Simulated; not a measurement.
# Angle-resolved view of trilayer T-VS2, part 3 of 4

Wanted: the bands by layer, the work function or ionisation potential, and valence spectra of trilayer T-VS2.

DFT, LDA, plane-wave PAW, default files, scalar-relativistic.

So far, work function, upper face (eV): step 3 (relaxing the atoms) 5.74.

### 4. Layer-resolved bands, DOS and potential (continued)

A(k,E), total, spin dn over k along the path and E. Zero: Fermi level.

Values in eV⁻¹, 12 rows by 16 columns, each cell a mean:
```
1.3 3.4 3.6 2.6 1.9 1.1 0.4 0.7 1.6 1.9 2.0 2.9 3.3 3.3 2.7 1.2
7.8 4.8 3.5 4.2 4.9 5.4 5.2 5.4 5.2 4.9 4.7 3.8 3.3 3.4 4.8 7.8
1.3 2.9 3.7 3.0 2.7 3.2 6.5 4.3 2.6 1.3 0.5 0.4 0.4 1.6 2.7 1.4
0.2 0.2 0.4 1.0 2.2 5.7 5.7 6.8 4.5 3.3 3.3 3.1 3.2 2.0 0.4 0.2
0.2 0.2 0.6 2.4 4.0 3.5 0.9 1.6 3.7 4.4 4.5 4.4 4.1 1.3 0.2 0.2
0.5 1.8 3.2 4.4 5.1 2.5 2.2 2.4 3.9 2.8 2.0 1.7 1.8 3.9 2.0 0.6
6.5 4.8 5.5 4.2 3.4 4.5 6.0 5.2 3.5 4.2 4.3 4.5 4.3 3.9 5.2 6.5
3.1 5.2 3.9 4.0 2.7 1.8 0.9 1.3 2.4 3.4 2.7 3.1 3.6 4.6 5.0 3.1
3.0 2.5 3.3 3.2 2.1 1.2 1.0 1.1 1.7 2.7 3.2 1.6 0.9 0.8 1.8 3.0
6.0 4.3 3.7 1.8 1.1 0.6 0.4 0.4 0.9 1.3 2.7 2.1 2.0 2.3 3.0 5.6
1.5 2.0 0.8 0.8 1.2 1.1 1.1 1.1 1.2 1.2 1.5 3.1 2.0 2.5 3.3 1.8
0.1 0.1 0.1 0.1 0.2 0.8 1.1 1.0 0.4 0.1 0.1 0.6 2.3 1.7 0.4 0.1
```
Columns: k along the path (Å⁻¹) from 0 to 3.24; rows upwards: E (eV) from -7.7 to 2.34.

A(k,E), top over k along the path and E. Zero: Fermi level.

Ten even steps from '_' (0.0 eV⁻¹) to '@' (6.7 eV⁻¹), each cell a mean:
```
____..::......____________________________..........________
::--==++====--::::....________..::::------==========++==--::
@@**--::::::--==++====::..::==++++++++**++++========++++##@@
==++++==--::::::..::::==++==--::......______________..::====
____..--==--::::::::::::::::::::..________________..::::..__
__________..::--::::::##@@%%--::::::..__________..::..______
________________..::**--..--**==::::::::::::::::::__________
______________..::==--......----==============--____________
__________..::::----..________--::::::::::::::::::__________
________..::..--==::............::......__......::--________
____..--::..====::..::::::::::::--::::............----::____
==++==::::==::..------**##**==--------------::::::::----====
------====::..::__..::......::..__......::------------------
..::==--::..--::........____........::....::::::::------::..
..::......::--......__________......--::......________..::..
..::..__::==----::....________..::--::--::______________....
++----==--..__________......________....::::..........::--++
::::::....______________________________............::::::::
__....____________..............________..................__
__________________________________________....____......____
____________________________________________......__________
____________________________________________________________
```
Columns: k along the path (Å⁻¹) from 0 to 3.24; rows upwards: E (eV) from -7.7 to 2.34.

A(k,E), middle over k along the path and E. Zero: Fermi level.

Values in eV⁻¹, 12 rows by 16 columns, each cell a mean:
```
0.9 2.0 2.1 1.6 1.3 0.9 0.3 0.6 1.2 1.3 1.3 1.8 2.2 2.2 1.6 0.8
4.8 2.8 2.2 2.7 3.0 3.1 2.8 3.0 3.0 3.0 3.0 2.6 2.2 2.3 3.2 4.9
1.1 2.2 2.3 1.8 1.8 2.3 4.5 3.1 1.8 0.9 0.3 0.3 0.2 1.0 1.6 1.1
0.1 0.1 0.3 0.7 1.3 3.3 4.1 4.3 2.4 1.9 2.0 1.9 2.0 1.3 0.3 0.1
0.1 0.1 0.3 1.2 2.2 2.3 0.5 1.0 2.3 2.7 2.8 2.8 2.5 0.7 0.1 0.1
0.3 0.9 1.8 2.5 3.2 1.4 1.0 1.2 2.3 1.6 1.0 0.9 1.0 2.1 1.0 0.3
3.8 2.6 3.2 3.0 2.3 3.2 4.1 3.6 2.7 2.9 2.9 2.6 2.4 2.1 2.9 3.8
1.8 3.1 2.6 2.7 2.2 1.1 0.6 0.8 1.6 2.5 1.8 2.1 2.5 3.4 3.1 1.7
1.4 1.6 1.3 1.3 0.7 0.7 0.6 0.7 0.7 0.9 1.3 0.8 0.5 0.4 1.4 1.4
3.9 2.3 2.9 1.4 0.6 0.2 0.2 0.2 0.4 0.9 1.8 1.0 0.8 1.0 1.5 3.7
1.4 1.9 0.7 0.6 1.0 0.5 0.3 0.4 0.8 1.0 1.3 2.2 1.3 1.5 2.3 1.6
0.1 0.1 0.1 0.1 0.1 0.7 0.9 0.8 0.3 0.1 0.1 0.6 1.9 1.6 0.3 0.1
```
Columns: k along the path (Å⁻¹) from 0 to 3.24; rows upwards: E (eV) from -7.7 to 2.34.

Peaks of A(k,E) at the labelled points: for each region the eleven nearest the zero at most, each over 6 % of that point's highest, and the highest may be left out; weight and spread sum the levels within three half widths or 0.3 eV, so near peaks share levels. Peaks of the spectral function, the first 40 of 86 rows:

| point | weight on | E (eV) | A (1/eV) | weight near the peak | rms spread of levels (eV) |
| --- | --- | --- | --- | --- | --- |
| K | total | -5.22 | 15.13 | 8 | 0.198 |
| K | total | -4.94 | 8.6 | 6 | 0.138 |
| K | total | -4.28 | 7.437 | 2 | 0 |
| K | total | -3.68 | 9.381 | 6 | 0.128 |
| K | total | -3.4 | 18.8 | 12 | 0.187 |
| K | total | -3.16 | 18.72 | 14 | 0.192 |
| K | total | -2.94 | 16.23 | 8 | 0.109 |
| K | total | 0.78 | 15.58 | 4 | 0 |
| K | total | 1.12 | 28.98 | 10 | 0.045 |
| K | total | 1.44 | 16.31 | 8 | 0.128 |
| K | top | -5.22 | 6.516 | 2.684 | 0.148 |
| K | top | -4.94 | 2.295 | 2.399 | 0.116 |
| K | top | -4.28 | 2.074 | 0.573 | 0 |
| K | top | -3.7 | 2.231 | 1.052 | 0.136 |
| K | top | -3.4 | 2.788 | 2.153 | 0.216 |
| K | top | -3.14 | 4.068 | 3.079 | 0.186 |
| K | top | -2.94 | 5.345 | 2.327 | 0.105 |
| K | top | 0.78 | 3.707 | 0.877 | 0 |
| K | top | 1.14 | 9.313 | 3.402 | 0.049 |
| K | top | 1.42 | 4.682 | 2.878 | 0.124 |
| K | middle | -5.86 | 11.45 | 4.716 | 0.06 |
| K | middle | -4.92 | 2.338 | 0.731 | 0.101 |
| K | middle | -4.28 | 2.567 | 0.719 | 0 |
| K | middle | -3.4 | 7.575 | 3.829 | 0.134 |
| K | middle | -3.18 | 5.232 | 4.326 | 0.174 |
| K | middle | -2.96 | 3.164 | 1.672 | 0.106 |
| K | middle | 0.78 | 6.872 | 1.916 | 0 |
| K | middle | 1.1 | 8.344 | 2.393 | 0.016 |
| K | middle | 1.44 | 5.635 | 1.578 | 0.051 |
| Γ | total | -6.28 | 6.521 | 2 | 0 |
| Γ | total | -5.1 | 6.569 | 2 | 0 |
| Γ | total | -3.5 | 7.465 | 2 | 0 |
| Γ | total | -2.82 | 30.09 | 12 | 0.068 |
| Γ | total | -2.2 | 7.497 | 2 | 0 |
| Γ | total | -0.96 | 7.352 | 2 | 0 |
| Γ | total | -0.1 | 37.09 | 14 | 0.062 |
| Γ | total | 0.4 | 16.55 | 4 | 0 |
| Γ | total | 0.82 | 26.47 | 10 | 0.06 |
| Γ | total | 1.12 | 9.747 | 8 | 0.128 |
| Γ | top | -7.22 | 0.832 | 0.251 | 0 |

The DOS has structure finer than the step of the table below, so its rows give means over 0.5 eV, whole bins alone (the curve runs from -17.5 to 2.08 eV). Peaks (eV: height): total -12.53: 8.11, -3.52: 9.99, -2.83: 11.2, 1.27: 14.2; S 3p -6.03: 5.98, -5.33: 3.81, -3.52: 6.33, -2.83: 6.51; V 3d -2.83: 4.16, 0.17: 3.91, 1.27: 10.4, 1.68: 8.59; S 3s -12.53: 6.87; V 4p* -3.92: 0.254, -2.83: 0.208, -0.33: 0.150, 1.18: 0.167.

* holds the states left over by the projection beside any projected weight of its own. The DOS by E, zero at the Fermi level; means over each step; values in states/eV/cell:

| E (eV) | total | S 3p | V 3d | S 3s | V 4p* | V 4s |
| --- | --- | --- | --- | --- | --- | --- |
| -16.5 | 0 | 0 | 0 | 0 | 0 | 0 |
| -16.0 | 0.0290 | 4.1e-4 | 5.4e-5 | 0.0163 | 4.0e-5 | 0.0122 |
| -15.5 | 0.483 | 0.0140 | 0.00154 | 0.287 | 0.00148 | 0.179 |
| -15.0 | 0.966 | 0.0513 | 0.00812 | 0.616 | 0.00517 | 0.285 |
| -14.5 | 1.48 | 0.101 | 0.0216 | 0.973 | 0.00933 | 0.370 |
| -14.0 | 2.23 | 0.163 | 0.0576 | 1.62 | 0.0177 | 0.363 |
| -13.5 | 3.54 | 0.226 | 0.162 | 2.79 | 0.0302 | 0.318 |
| -13.0 | 6.02 | 0.280 | 0.438 | 4.98 | 0.0478 | 0.260 |
| -12.5 | 7.31 | 0.229 | 0.634 | 6.23 | 0.0537 | 0.149 |
| -12.0 | 1.95 | 0.0443 | 0.136 | 1.73 | 0.0167 | 0.0156 |
| -11.5 | 0.00321 | 5.4e-5 | 2.9e-4 | 0.00282 | 3.0e-5 | 9.7e-6 |
| -11.0 | 0 | 0 | 0 | 0 | 0 | 0 |
| -10.5 | 0 | 0 | 0 | 0 | 0 | 0 |
| -10.0 | 0 | 0 | 0 | 0 | 0 | 0 |
| -9.5 | 0 | 0 | 0 | 0 | 0 | 0 |
| -9.0 | 0 | 0 | 0 | 0 | 0 | 0 |
| -8.5 | 0 | 0 | 0 | 0 | 0 | 0 |
| -8.0 | 0 | 0 | 0 | 0 | 0 | 0 |
| -7.5 | 0.0587 | 0.0450 | 0.00876 | 0.00134 | 3.9e-4 | 0.00324 |
| -7.0 | 1.57 | 1.20 | 0.237 | 0.0273 | 0.0135 | 0.0868 |
| -6.5 | 3.50 | 2.70 | 0.537 | 0.0741 | 0.0441 | 0.138 |
| -6.0 | 6.46 | 5.00 | 1.07 | 0.144 | 0.0952 | 0.149 |
| -5.5 | 4.06 | 3.16 | 0.630 | 0.101 | 0.0754 | 0.0905 |
| -5.0 | 4.27 | 3.11 | 0.829 | 0.165 | 0.0853 | 0.0831 |
| -4.5 | 4.38 | 3.08 | 0.908 | 0.178 | 0.0985 | 0.112 |
| -4.0 | 7.60 | 5.11 | 1.89 | 0.272 | 0.215 | 0.119 |
| -3.5 | 9.26 | 5.82 | 2.88 | 0.287 | 0.211 | 0.0531 |
| -3.0 | 9.36 | 5.52 | 3.39 | 0.249 | 0.170 | 0.0369 |
| -2.5 | 7.47 | 4.90 | 2.13 | 0.238 | 0.179 | 0.0311 |
| -2.0 | 5.57 | 3.91 | 1.31 | 0.179 | 0.144 | 0.0216 |
| -1.5 | 4.57 | 3.05 | 1.29 | 0.100 | 0.118 | 0.0119 |
| -1.0 | 3.31 | 1.86 | 1.32 | 0.0436 | 0.0835 | 0.00401 |
| -0.5 | 4.04 | 1.34 | 2.52 | 0.0599 | 0.112 | 0.0108 |
| 0.0 | 5.19 | 1.31 | 3.66 | 0.0822 | 0.126 | 0.0175 |
| 0.5 | 3.44 | 0.988 | 2.32 | 0.0420 | 0.0717 | 0.0145 |
| 1.0 | 9.23 | 2.73 | 6.23 | 0.0907 | 0.136 | 0.0390 |
| 1.5 | 10.9 | 2.40 | 8.26 | 0.0712 | 0.113 | 0.103 |

This run's widths, added to any smearing of the DOS itself: Gaussian 0.1 eV, Lorentzian 0.1 eV. The intensity by binding energy, zero at the Fermi level; values in % of the maximum within 13 eV:

| binding energy (eV) | 21.2 eV | 100 eV | 1486.7 eV | 2150 eV | 9251.7 eV |
| --- | --- | --- | --- | --- | --- |
| -1.0 | 0.747 | 0.787 | 0.279 | 0.203 | 0.0767 |
| -0.5 | 1.68 | 1.82 | 0.550 | 0.390 | 0.133 |
| 0.0 | 32.4 | 36.7 | 8.40 | 5.65 | 1.61 |
| 0.5 | 45.6 | 50.2 | 13.1 | 8.99 | 2.64 |
| 1.0 | 34.9 | 35.8 | 13.3 | 9.54 | 2.93 |
| 1.5 | 42.6 | 40.6 | 19.6 | 14.5 | 5.04 |
| 2.0 | 46.7 | 43.0 | 23.9 | 18.0 | 6.94 |
| 2.5 | 64.1 | 61.1 | 31.0 | 23.3 | 8.91 |
| 3.0 | 88.5 | 86.9 | 37.7 | 27.7 | 10.0 |
| 3.5 | 86.1 | 83.3 | 39.8 | 29.7 | 11.3 |
| 4.0 | 65.0 | 58.1 | 34.4 | 26.3 | 10.9 |
| 4.5 | 36.6 | 34.2 | 20.3 | 15.7 | 6.89 |
| 5.0 | 35.4 | 33.9 | 19.4 | 14.9 | 6.32 |
| 5.5 | 33.3 | 30.1 | 18.6 | 14.1 | 5.47 |
| 6.0 | 50.3 | 39.8 | 29.4 | 22.5 | 8.64 |
| 6.5 | 24.6 | 19.1 | 14.9 | 11.4 | 4.67 |
| 7.0 | 11.7 | 8.89 | 7.17 | 5.54 | 2.33 |
| 7.5 | 1.19 | 0.983 | 0.776 | 0.615 | 0.301 |
| 8.0 | 0.522 | 0.482 | 0.391 | 0.323 | 0.191 |
| 8.5 | 0.345 | 0.346 | 0.314 | 0.270 | 0.185 |
| 9.0 | 0.254 | 0.283 | 0.299 | 0.267 | 0.205 |
| 9.5 | 0.198 | 0.256 | 0.323 | 0.298 | 0.251 |
| 10.0 | 0.160 | 0.256 | 0.391 | 0.371 | 0.333 |
| 10.5 | 0.133 | 0.293 | 0.538 | 0.521 | 0.489 |
| 11.0 | 0.113 | 0.409 | 0.875 | 0.860 | 0.832 |
| 11.5 | - | 0.848 | 2.00 | 1.98 | 1.95 |
| 12.0 | - | 11.6 | 26.1 | 25.9 | 25.5 |
| 12.5 | - | 37.0 | 99.0 | 98.9 | 98.9 |
| 13.0 | - | 26.8 | 78.4 | 78.5 | 78.8 |
| 13.5 | - | 14.4 | 46.0 | 46.2 | 46.5 |
| 14.0 | - | 7.84 | 28.0 | 28.1 | 28.7 |
| 14.5 | - | 4.28 | 17.1 | 17.3 | 17.9 |
| 15.0 | - | 2.46 | 10.9 | 11.1 | 11.6 |
| 15.5 | - | 1.12 | 5.38 | 5.50 | 5.87 |
| 16.0 | - | 0.206 | 0.708 | 0.714 | 0.738 |
| 16.5 | - | 0.120 | 0.322 | 0.320 | 0.321 |
| 17.0 | - | 0.0911 | 0.220 | 0.218 | 0.215 |
| 17.5 | - | 0.0738 | 0.166 | 0.163 | 0.159 |

Maxima picked by a test of local sharpness, so broad peaks and shoulders can be missing; peaks within 0.45 eV of a curve's cut are left out. Valence peaks, by row:

| photon energy (eV) | binding energy (eV) | height (% of the maximum within 13 eV) | main shell | its share (%) |
| --- | --- | --- | --- | --- |
| 21.2 | 6 | 51.1 | S 3p | 65.2 |
| 21.2 | 5.3 | 38.48 | S 3p | 67.36 |
| 21.2 | 4.7 | 39.51 | S 3p | 57.54 |
| 21.2 | 3.5 | 86.69 | V 3d | 53.12 |
| 21.2 | 2.85 | 100 | V 3d | 58.84 |
| 21.2 | 1.65 | 48.5 | S 3p | 53.06 |
| 21.2 | 1.1 | 35.98 | V 3d | 59.38 |
| 21.2 | 0.25 | 60.58 | V 3d | 85.06 |
| 100 | 12.5 | 37.31 | S 3s | 63.25 |
| 100 | 6 | 40.48 | V 3d | 50.8 |
| 100 | 5.3 | 35.42 | S 3p | 54.04 |
| 100 | 4.75 | 38.99 | V 3d | 54.37 |
| 100 | 3.5 | 83.86 | V 3d | 65.75 |
| 100 | 2.85 | 100 | V 3d | 71.19 |
| 100 | 1.65 | 45.69 | V 3d | 59.23 |
| 100 | 1.1 | 36.43 | V 3d | 71.3 |
| 100 | 0.25 | 67.93 | V 3d | 90.73 |
| 1487 | 12.5 | 100 | S 3s | 96.56 |
| 1487 | 6 | 29.9 | S 3p | 79.83 |
| 1487 | 5.3 | 21.35 | S 3p | 78.99 |
| 1487 | 4.7 | 20.74 | S 3p | 71.01 |
| 1487 | 3.55 | 40.11 | S 3p | 68.7 |
| 1487 | 2.85 | 42.08 | S 3p | 66.08 |
| 1487 | 1.7 | 23.32 | S 3p | 73.93 |
| 1487 | 0.3 | 16.05 | V 3d | 52.43 |
| 2150 | 12.5 | 100 | S 3s | 97.53 |
| 2150 | 6 | 22.79 | S 3p | 78.85 |
| 2150 | 5.3 | 16.21 | S 3p | 77.51 |
| 2150 | 3.55 | 29.97 | S 3p | 68.81 |
| 2150 | 2.85 | 30.93 | S 3p | 67.3 |
| 2150 | 1.7 | 17.39 | S 3p | 74.09 |
| 2150 | 0.3 | 10.83 | V 3d | 44.26 |
| 9252 | 12.5 | 100 | S 3s | 98.76 |
| 9252 | 6.05 | 8.767 | S 3p | 59.78 |
| 9252 | 3.95 | 11.3 | S 3p | 48.1 |
| 9252 | 3.55 | 11.44 | S 3p | 51.97 |
| 9252 | 2.85 | 11.12 | S 3p | 54.01 |

The planar mean, electrostatic potential oscillates, so the rows of the table below give means over windows of 1.78 Å about each position, cut where the curve ends. Its maxima inside the range that stand out by 2 % of the span (Å: eV): 8.8: -6.77, 10.4: -7.59, 12.2: 2.54, 14.1: -7.42, 15.6: -7.42, 17.5: 2.54, 19.3: -7.59, 20.9: -6.77. Its minima: 8.2: -9.08, 9.7: -10.7, 11.0: -9.41, 13.5: -9.41, 14.9: -10.8, 16.2: -9.41, 18.7: -9.41, 20.1: -10.7, 21.5: -9.08.

From the Fermi level. Table of planar mean, electrostatic potential by z; means over each step:

| z (Å) | planar mean, electrostatic potential (eV) |
| --- | --- |
| 0.89 | 5.72 |
| 2.67 | 5.72 |
| 4.45 | 5.72 |
| 6.23 | 5.30 |
| 8.01 | -5.55 |
| 9.79 | -9.10 |
| 11.57 | -3.90 |
| 13.35 | -6.49 |
| 15.13 | -9.23 |
| 16.91 | -3.36 |
| 18.69 | -7.06 |
| 20.47 | -8.98 |
| 22.25 | -1.72 |
| 24.03 | 5.65 |
| 25.81 | 5.72 |
| 27.59 | 5.72 |
| 29.37 | 5.72 |

The intensity has structure finer than the step of the table below, so its rows give means over 1 eV, whole bins alone (the curve runs from -17.5 to 1.38 eV). Peaks (eV: height): S K-beta -3.5: 100.0; S K-beta, E along x -3.0: 97.9; S K-beta, E along y -3.0: 97.9; S K-beta, E along z -6.0: 75.3, -3.7: 119; S L2,3 -12.5: 99.8.

Shapes are the site's partial DOS without matrix elements, which overweights lines from ligand s bands. Intensity against emission energy less the core level's binding energy, zero at the Fermi level; means over each step; values in % of the unpolarised maximum:

| emission energy less the core level's binding energy (eV) | S K-beta | S K-beta, E along x | S K-beta, E along y | S K-beta, E along z | S L2,3 | V L-alpha |
| --- | --- | --- | --- | --- | --- | --- |
| -17 | 0.387 | 0.383 | 0.383 | 0.395 | 0.113 | 0.131 |
| -16 | 0.625 | 0.620 | 0.620 | 0.635 | 1.26 | 0.205 |
| -15 | 1.62 | 1.66 | 1.66 | 1.52 | 10.3 | 0.621 |
| -14 | 3.43 | 3.59 | 3.59 | 3.11 | 27.7 | 2.78 |
| -13 | 4.70 | 4.57 | 4.57 | 4.96 | 76.8 | 12.6 |
| -12 | 2.52 | 2.15 | 2.15 | 3.25 | 38.7 | 7.08 |
| -11 | 1.39 | 1.34 | 1.34 | 1.49 | 0.528 | 0.650 |
| -10 | 1.73 | 1.71 | 1.71 | 1.75 | 0.178 | 0.481 |
| -9 | 2.74 | 2.74 | 2.74 | 2.73 | 0.0975 | 0.608 |
| -8 | 6.26 | 6.29 | 6.29 | 6.19 | 0.0735 | 1.19 |
| -7 | 29.5 | 30.2 | 30.2 | 27.9 | 0.543 | 9.09 |
| -6 | 67.2 | 68.5 | 68.5 | 64.6 | 1.91 | 25.7 |
| -5 | 65.7 | 70.4 | 70.4 | 56.3 | 2.53 | 28.1 |
| -4 | 87.6 | 78.7 | 78.7 | 105 | 4.07 | 59.2 |
| -3 | 97.0 | 94.1 | 94.1 | 103 | 4.15 | 89.9 |
| -2 | 73.9 | 68.5 | 68.5 | 84.7 | 2.85 | 49.4 |
| -1 | 41.0 | 40.3 | 40.3 | 42.2 | 0.931 | 49.1 |
| 0 | 17.0 | 15.3 | 15.3 | 19.7 | 0.576 | 47.7 |

Window up to 2.1 eV. Shell moments, by row:

| element | shell | occupied states an atom | centre of occupied part (eV) | rms width of occupied part (eV) | centre up to the window's top (eV) | rms width up to the window's top (eV) |
| --- | --- | --- | --- | --- | --- | --- |
| S | 3s | 1.784 | -12.13 | 2.992 | -11.96 | 3.318 |
| S | 3p | 4.295 | -3.928 | 2.209 | -3.285 | 2.667 |
| V | 4s | 0.4849 | -11.05 | 4.42 | -10.19 | 5.307 |
| V | 4p* | 0.3156 | -4.113 | 3.351 | -3.191 | 3.621 |
| V | 3d | 4.03 | -3.402 | 2.948 | -1.241 | 3.158 |

The spectra weight each projected shell by its atomic cross section (Dirac–Hartree–Slater) and angular factor, for unpolarised light with the analyser at 45° from the beam. Broadening, on top of any smearing of the DOS itself: a Gaussian of 0.1 eV and a Lorentzian of 0.1 eV plus 0 times the binding energy (full widths), Fermi edge at 20 K. Each atom is damped by exp[−depth/(λ cos θ)], θ = 45° from the normal, λ from the universal curve. Curves are cut 10 eV under the photon energy, above any shell that the free atom's threshold puts out of reach, or at the lower edge of the window: 11.2 eV at 21.2 eV, 17.6 eV at 100 eV, 17.6 eV at 1486.7 eV, 17.6 eV at 2150 eV and 17.6 eV at 9251.7 eV. A star in tables and legends marks shells that hold the states left over by the projection (1.3 % of the filled ones), a stand-in for orbitals that the files don't project on. Dipole terms alone, which is rough above 3 keV; no background, satellites or final-state effects.

Share of each shell in the spectrum's area (%), by photon energy:

| shell | 21.2 eV | 100 eV | 1486.7 eV | 2150 eV | 9251.7 eV |
| --- | --- | --- | --- | --- | --- |
| S 3s | 0.0 | 10.4 | 51.3 | 59.5 | 82.3 |
| S 3p | 48.6 | 30.0 | 36.8 | 31.6 | 12.5 |
| V 4s | 0.1 | 0.3 | 1.8 | 2.2 | 4.2 |
| V 3d | 51.2 | 59.2 | 9.8 | 6.4 | 0.8 |

Regions along c: top from 19.4 to 25.6 Å, middle from 12.6 to 17.1 Å.

States with weight above 0.08 nearest the zero at K of the zone, within the window kept, -7.2 to 2.4 eV (levels that the program groups as degenerate share a row):

| E (eV) | weight, total | weight, top | weight, middle | spin |
| --- | --- | --- | --- | --- |
| 0.78 | 2.00 | 0.44 | 0.96 | down |
| 0.78 | 2.00 | 0.44 | 0.96 | up |
| 1.09 | 2.00 | 0.79 | 0.20 | down |
| 1.09 | 2.00 | 0.79 | 0.20 | up |
| 1.11 | 1.00 | 0.01 | 0.96 | down |
| 1.11 | 1.00 | 0.01 | 0.96 | up |
| 1.18 | 1.00 | 0.46 | 0.00 | down |
| 1.18 | 1.00 | 0.46 | 0.00 | up |
| 1.19 | 1.00 | 0.44 | 0.03 | down |
| 1.19 | 1.00 | 0.44 | 0.03 | up |

States with weight above 0.08 nearest the zero at Γ of the zone, within the window kept, -7.2 to 2.4 eV (levels that the program groups as degenerate share a row):

| E (eV) | weight, total | weight, top | weight, middle | spin |
| --- | --- | --- | --- | --- |
| -0.27 | 1.00 | 0.29 | 0.29 | down |
| -0.27 | 1.00 | 0.29 | 0.29 | up |
| -0.16 | 2.00 | 0.04 | 1.91 | down |
| -0.16 | 2.00 | 0.04 | 1.91 | up |
| -0.09 | 2.00 | 0.90 | 0.00 | down |
| -0.09 | 2.00 | 0.90 | 0.00 | up |
| -0.09 | 2.00 | 0.87 | 0.09 | down |
| -0.09 | 2.00 | 0.87 | 0.09 | up |
| 0.41 | 2.00 | 0.12 | 1.41 | up |
| 0.41 | 2.00 | 0.12 | 1.41 | down |

The largest force component on a free atom is 0.140 eV/Å. The relaxation held a dispersion term that this run leaves out, so the two needn't agree; the term doesn't enter the levels. The starting moments died away, so the state found is non-magnetic. At the Fermi level the DOS is 5.15 states/eV a cell, and on the broadened curves V 3d holds 70 % of the total there.

Wall times in the study that this comes from, which may hold more runs than are used here (VS2, cutoff 420 eV), all on 4 threads of Arm Neoverse V2, shared host:

| run | level | atoms | k-mesh | dense mesh | wall time |
| --- | --- | --- | --- | --- | --- |
| SCF, fields at the nuclei and DOS | LDA, spin-polarised | 3 | 18×18×8 | 18×18×10 | 23 s |
| cell relaxation | LDA+D3(BJ), spin-polarised | 9 | 12×12×1 | – | 76 s |
| SCF, states at listed k-points, fields at the nuclei and DOS | LDA, spin-polarised | 9 | 18×18×1 | – | 31 s |
| SCF | LDA, spin-polarised | 9 | 18×18×1 | – | 19 s |

(Part 3 of 4 ends here.)

[Logs are printed without paths, hosts, clocks, repeated set-up lines and the standing remarks that a program may print on its own settings, such as how far it seeks lower states.]

[Hosts, paths, dates, database ids (printed as entryN), source tags and the programs' standing remarks are cut or masked in the printed files.]

[Maps of the electrostatic potential energy from the program leave out the sawtooth potential of an applied field or a dipole correction, so their vacuum need not be flat; work functions include it.]
